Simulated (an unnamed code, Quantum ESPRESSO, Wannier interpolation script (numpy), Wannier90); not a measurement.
# BaZn: intrinsic spin Hall effect, part 2 of 3

Aim: the intrinsic spin Hall conductivity of BaZn and its change with filling.

Quantum ESPRESSO and Wannier90; PBEsol, plane waves, spinors with spin–orbit coupling; Wannier interpolation.

So far. Step 2 (Self-consistent run): The run, held to time reversal, converged; its Fermi energy lies at 8.51 eV on this program's zero.

## 7. Check of the interpolation

Level of this step: PBEsol plane-wave DFT on spinors with spin-orbit coupling, PseudoDojo norm-conserving fully relativistic potentials; Wannier interpolation (Wannier90).

Before any sum the model is held against the path.

File w.win:

```
(the same file with)
geninterp = true
```

The run is started by

```bash
$ OMP_NUM_THREADS=1 postw90.x w > geninterp.out
```

Output:

```text
[excerpt: banners, tables of k-points and intermediate centres left out]
                                    SYSTEM
                                    ------
                              Lattice Vectors (Ang)
                    a_1     4.078513   0.000000   0.000000
                    a_2     0.000000   4.078513   0.000000
                    a_3     0.000000   0.000000   4.078513
                   Unit Cell Volume:      67.84310  (Ang^3)
                        Reciprocal-Space Vectors (Ang^-1)
                    b_1     1.540558   0.000000   0.000000
                    b_2     0.000000   1.540558   0.000000
                    b_3     0.000000   0.000000   1.540558
 *----------------------------------------------------------------------------*
 |   Site       Fractional Coordinate          Cartesian Coordinate (Ang)     |
 +----------------------------------------------------------------------------+
 | ba   1   0.00000   0.00000   0.00000   |    0.00000   0.00000   0.00000    |
 | zn   1   0.50000   0.50000   0.50000   |    2.03926   2.03926   2.03926    |
 *----------------------------------------------------------------------------*
 *-------------------------------- POSTW90 -----------------------------------*
 |  Number of Wannier Functions               :                36             |
 |  Number of electrons per state             :                 1             |
 |  Scissor shift applied to conduction bands :             0.000             |
 |  Number of valence bands                   :       not defined             |
 |  Fermi energy (eV)                         :             0.000             |
 |  Output verbosity (1=low, 5=high)          :                 1             |
 |  Timing Level (1=low, 5=high)              :                 1             |
[... cut ...]
 |  Global interpolation k-points defined     :                 F             |
 *----------------------------------------------------------------------------*
 *----------------------------------------------------------------------------*
 *------------------------Generic Band Interpolation--------------------------*
 |  Compute Properties at given k-points      :                 T             |
 |  Calculate band gradients                  :                 F             |
 |  Write data into a single file             :                 T             |
 *----------------------------------------------------------------------------*
 *---------------------------------- K-MESH ----------------------------------*
 +----------------------------------------------------------------------------+
 |                    Distance to Nearest-Neighbour Shells                    |
 |                    ------------------------------------                    |
 |          Shell             Distance (Ang^-1)          Multiplicity         |
 |          -----             -----------------          ------------         |
 +----------------------------------------------------------------------------+
 | The b-vectors are chosen automatically                                     |
 | The following shells are used:                       1                     |
 +----------------------------------------------------------------------------+
 |                        Shell   # Nearest-Neighbours                        |
 |                        -----   --------------------                        |
 |                          1               6                                 |
 +----------------------------------------------------------------------------+
 | Completeness relation is fully satisfied [Eq. (B1), PRB 56, 12847 (1997)]  |
 +----------------------------------------------------------------------------+
 |                  b_k Vectors (Ang^-1) and Weights (Ang^2)                  |
 |                  ----------------------------------------                  |
 |            No.         b_k(x)      b_k(y)      b_k(z)        w_b           |
 |            ---        --------------------------------     --------        |
 +----------------------------------------------------------------------------+
 |                           b_k Directions (Ang^-1)                          |
 |                           -----------------------                          |
 |            No.           x           y           z                         |
 |            ---        --------------------------------                     |
 +----------------------------------------------------------------------------+
 Reading restart information from file w.chk :
 written on   at 20:16:45 ... done
 *---------------------------------------------------------------------------*
 |                      Generic Band Interpolation routines                  |
 *---------------------------------------------------------------------------*
 |                                All done.                                  |
 *---------------------------------------------------------------------------*
 *===========================================================================*
 *===========================================================================*
 All done: postw90 exiting
```

Wannier model against the run's bands. The electronic bands at the labelled points (eV, zero at the Fermi level; # counts the bands kept):

| point | #1 | #2 | #3 | #4 | #5 | #6 | #7 | #8 |
| --- | --- | --- | --- | --- | --- | --- | --- | --- |
| Γ | -5.24 | -5.24 | 0.63 | 0.63 | 0.63 | 0.63 | 4.17 | 4.17 |
| halfway | -4.50 | -4.50 | 0.02 | 0.02 | 0.89 | 0.89 | 2.45 | 2.45 |
| X | -3.18 | -3.18 | -1.79 | -1.79 | 1.22 | 1.22 | 1.73 | 1.73 |
| halfway | -3.40 | -3.40 | -0.87 | -0.87 | 1.13 | 1.13 | 1.79 | 1.79 |
| M | -3.64 | -3.64 | 0.76 | 0.76 | 0.96 | 0.96 | 1.07 | 1.07 |
| halfway | -3.99 | -3.99 | -0.09 | -0.09 | 0.87 | 0.87 | 1.97 | 1.97 |
| Γ | -5.24 | -5.24 | 0.63 | 0.63 | 0.63 | 0.63 | 4.17 | 4.17 |
| halfway | -3.65 | -3.65 | 0.40 | 0.40 | 0.48 | 0.48 | 1.25 | 1.25 |
| R | -1.78 | -1.78 | -1.13 | -1.13 | -1.11 | -1.11 | -1.11 | -1.11 |
| halfway | -3.24 | -3.24 | -0.46 | -0.46 | -0.06 | -0.06 | 2.63 | 2.63 |
| X | -3.18 | -3.18 | -1.79 | -1.79 | 1.22 | 1.22 | 1.73 | 1.73 |

The same for DFT:

| point | #1 | #2 | #3 | #4 | #5 | #6 | #7 | #8 |
| --- | --- | --- | --- | --- | --- | --- | --- | --- |
| Γ | -5.24 | -5.24 | 0.63 | 0.63 | 0.63 | 0.63 | 3.67 | 3.67 |
| X | -3.18 | -3.18 | -1.79 | -1.79 | 1.22 | 1.22 | 1.73 | 1.73 |
| M | -3.64 | -3.64 | 0.76 | 0.76 | 0.96 | 0.96 | 1.07 | 1.07 |
| Γ | -5.24 | -5.24 | 0.63 | 0.63 | 0.63 | 0.63 | 3.67 | 3.67 |
| R | -1.78 | -1.78 | -1.13 | -1.13 | -1.11 | -1.11 | -1.11 | -1.11 |
| X | -3.18 | -3.18 | -1.79 | -1.79 | 1.22 | 1.22 | 1.73 | 1.73 |

This step gave:

```yaml
miss_along_the_path_near_the_fermi_energy_r_m_s: 0.0235 eV
miss_along_the_path_near_the_fermi_energy_largest: 0.0862 eV
```

## 8. Interpolation on dense meshes

Now the model is summed over the zone. Several meshes show the convergence; the finer ones use the symmetry of the state to skip equivalent points.

A script takes Wannier90's subspace and gauge as they are, with no iterations of its own, and reads the exact spin matrices. Pairs of states closer than 0.02 eV are damped in the spin and orbital sums (the key broadening serves the optics alone). Meshes are rounded to multiples of the Wannier mesh, and the results are averaged over the point group, which imposes its zeros and equalities. The key l_leaves_out drops the listed p shells from the orbital operator. 

File berry.in:

```
seed = w
model = wannier90
reduce_mesh = true
fermi_energy = 8.51056
temperature = 300
threads = 2
electrons = 14
meshes = 24 24 24  52 52 52  76 76 76
outer_window = 1.28 33.06
frozen_window = 1.28 11.51
l_leaves_out = 2 5  # p shells of the metals
broadening = 0.2
```

The run is started by

```bash
$ python berry.py berry.in
```

Output:

```text
Wannier interpolation of Berry-phase quantities

 bands 74, functions 36, k-points 64 (4 4 4), neighbours 6
 states in the outer window: 64 to 72; frozen: 16 to 22
 subspace: Omega_I = 47.6631 A^2 [...]; least singular value of the projections 1.72e-02; [...]; share on the trial orbitals 0.8859
 total spread 59.8813 A^2
   n      centre (A)                     spread (A^2)
   1   -0.0246   -1.0893   -0.0012     2.3699
   2    1.0894    0.0158    0.0012     2.3693
   3    0.0054    0.0004    1.0916     2.3673
   4    0.0011    0.0007   -1.0922     2.3658
   5    1.0917   -0.0246   -0.0022     2.3740
   6   -1.0923   -0.0129   -0.0018     2.3666
[...]
sums are averaged over 96 operations of the point group (48 with time reversal)
 Fermi level of the model for 14 electrons at 300 K: 8.5659 eV (+55 meV from the typed one)
 model ready after 5 s

 anomalous Hall conductivity at the Fermi level (S/cm)
   mesh            T = 0: yz          zx          xy    |  T: yz          zx          xy       seconds   points summed
   24   24   24          0.0         0.0         0.0  |         0.0         0.0         0.0      15.7     13824
   52   52   52          0.0         0.0         0.0  |         0.0         0.0         0.0       6.2      5376
   76   76   76          0.0         0.0         0.0  |         0.0         0.0         0.0      16.0     14080
 mesh 24 24 24: spin Hall z:xy x:yz y:zx     313.0     313.0     313.0; orbital    1767.8    1767.8    1767.8; Nernst   0.000   0.000   0.000
 mesh 52 52 52: spin Hall z:xy x:yz y:zx     313.3     313.3     313.3; orbital    1769.3    1769.3    1769.3; Nernst   0.000   0.000   0.000
 mesh 76 76 76: spin Hall z:xy x:yz y:zx     312.2     312.2     312.2; orbital    1768.6    1768.6    1768.6; Nernst   0.000   0.000   0.000
 largest part removed by the averaging on the shifted mesh 24 24 24 (noise of model and mesh): ahc 2, shc 17, ohc 12

 at the Fermi level, T = 300 K: states below 14.000, density of states 1.422 /eV a cell
[...]
plasma energies xx yy zz (eV):    4.789    4.789    4.789
[...]
spin Hall conductivity ((hbar/e) S/cm); rows current, columns field
   x         0.0        0.0        0.0
             0.0        0.0      312.2
             0.0     -312.2        0.0
   y         0.0        0.0     -312.2
             0.0        0.0        0.0
           312.2        0.0        0.0
   z         0.0      312.2        0.0
          -312.2        0.0        0.0
             0.0        0.0        0.0
 orbital (atom-centred) Hall conductivity ((hbar/e) S/cm); rows current, columns field
   x         0.0        0.0        0.0
             0.0        0.0     1768.6
             0.0    -1768.6        0.0
   y         0.0        0.0    -1768.6
             0.0        0.0        0.0
          1768.6        0.0        0.0
   z         0.0     1768.6        0.0
         -1768.6        0.0        0.0
             0.0        0.0        0.0
[...]
done after 43 s
```

It took 43 s on 2 threads; peak memory 0.35 GiB.

Counting electrons on the dense mesh moves the Fermi energy by +55 meV from the typed one; the mesh and smearing of the self-consistent run and the miss of the model all enter. All sums of the script use the moved value.

The model follows the run's bands within 1.5 eV of the Fermi energy to 24 meV r.m.s. and 86 meV at worst, inside the 50 and 400 meV that were set as limits.

On the meshes from coarse to fine the spin Hall component z:xy at 300 K reads 313, 313 and 312 (hbar/e) S/cm. The last step changes it by under 1 %, so at the Fermi energy the sum has settled for this model.

T = 300 K, mesh [76, 76, 76]. Table of spin Hall conductivity, z:xy = x:yz = y:zx by shift of the Fermi energy, zero at the neutral filling:

shift of the Fermi energy (eV), spin Hall conductivity, z:xy = x:yz = y:zx ((hbar/e) S/cm) and a bar from the least value:
```
    -1.50          3 ########
    -1.40          4 ########
    -1.35          4 ########
    -1.25          6 ########
    -1.20          9 ########
    -1.10          8 ########
    -1.00          8 ########
    -0.95         10 ########
    -0.85         18 ########
    -0.75         27 #########
    -0.70         34 #########
    -0.60         58 ##########
    -0.55         88 ###########
    -0.45        188 ###############
    -0.35        241 #################
    -0.30        257 ##################
    -0.20        282 ###################
    -0.10        298 ###################
    -0.05        306 ####################
     0.00        312 ####################
     0.05        318 ####################
     0.10        324 ####################
     0.20        338 #####################
     0.30        356 ######################
     0.35        368 ######################
     0.45        403 #######################
     0.55        488 ###########################
     0.60        568 ##############################
     0.70        439 #########################
     0.75        222 ################
     0.85         16 ########
     0.95        -30 ######
     1.00        -34 ######
     1.10        -32 ######
     1.20        -40 ######
     1.25        -59 #####
     1.35       -181 
     1.40       -187 
     1.50        -74 ####
```

Lorentzian half width 0.2 eV; sound only where both levels lie in the frozen window. The interband conductivity, Re xx = Re yy = Re zz by photon energy:

photon energy (eV), interband conductivity, Re xx = Re yy = Re zz (S/cm) and a bar from the least value:
```
    0.000       1014 
    0.200       1197 ##
    0.400       1579 #######
    0.600       2018 #############
    0.800       2579 ####################
    1.000       3059 ##########################
    1.200       3184 ############################
    1.400       3035 ##########################
    1.600       2986 #########################
    1.800       3246 #############################
    2.000       3348 ##############################
    2.200       2985 #########################
    2.400       2365 #################
    2.600       1908 ###########
    2.800       1653 ########
    3.000       1565 #######
    3.200       1594 #######
    3.400       1723 #########
    3.600       2100 ##############
    3.800       2593 ####################
    4.000       3021 ##########################
    4.200       3077 ###########################
    4.400       2878 ########################
    4.600       2523 ###################
    4.800       2146 ###############
    5.000       1958 ############
    5.200       1912 ############
    5.400       1929 ############
    5.600       1867 ###########
    5.800       1804 ##########
    6.000       1759 ##########
```

(Part 2 of 3 ends here.)

[Logs and program files are shortened in this print: banners, set-up blocks, solver, clock and traceback lines can be left out without a mark of their own.]

[Logs are printed without paths, hosts, clocks, repeated set-up lines and the standing remarks that a program may print on its own settings, such as how far it seeks lower states.]

[Hosts, paths, dates, database ids (printed as entryN), source tags and the programs' standing remarks are cut or masked in the printed files.]

[Where a cell is said to come from a database of computed structures, the database is the Materials Project.]

[Lattice constants of own cells that a recipe calls measured were typed without a cited source.]

[This study's Quantum ESPRESSO runs used version 7.5.]
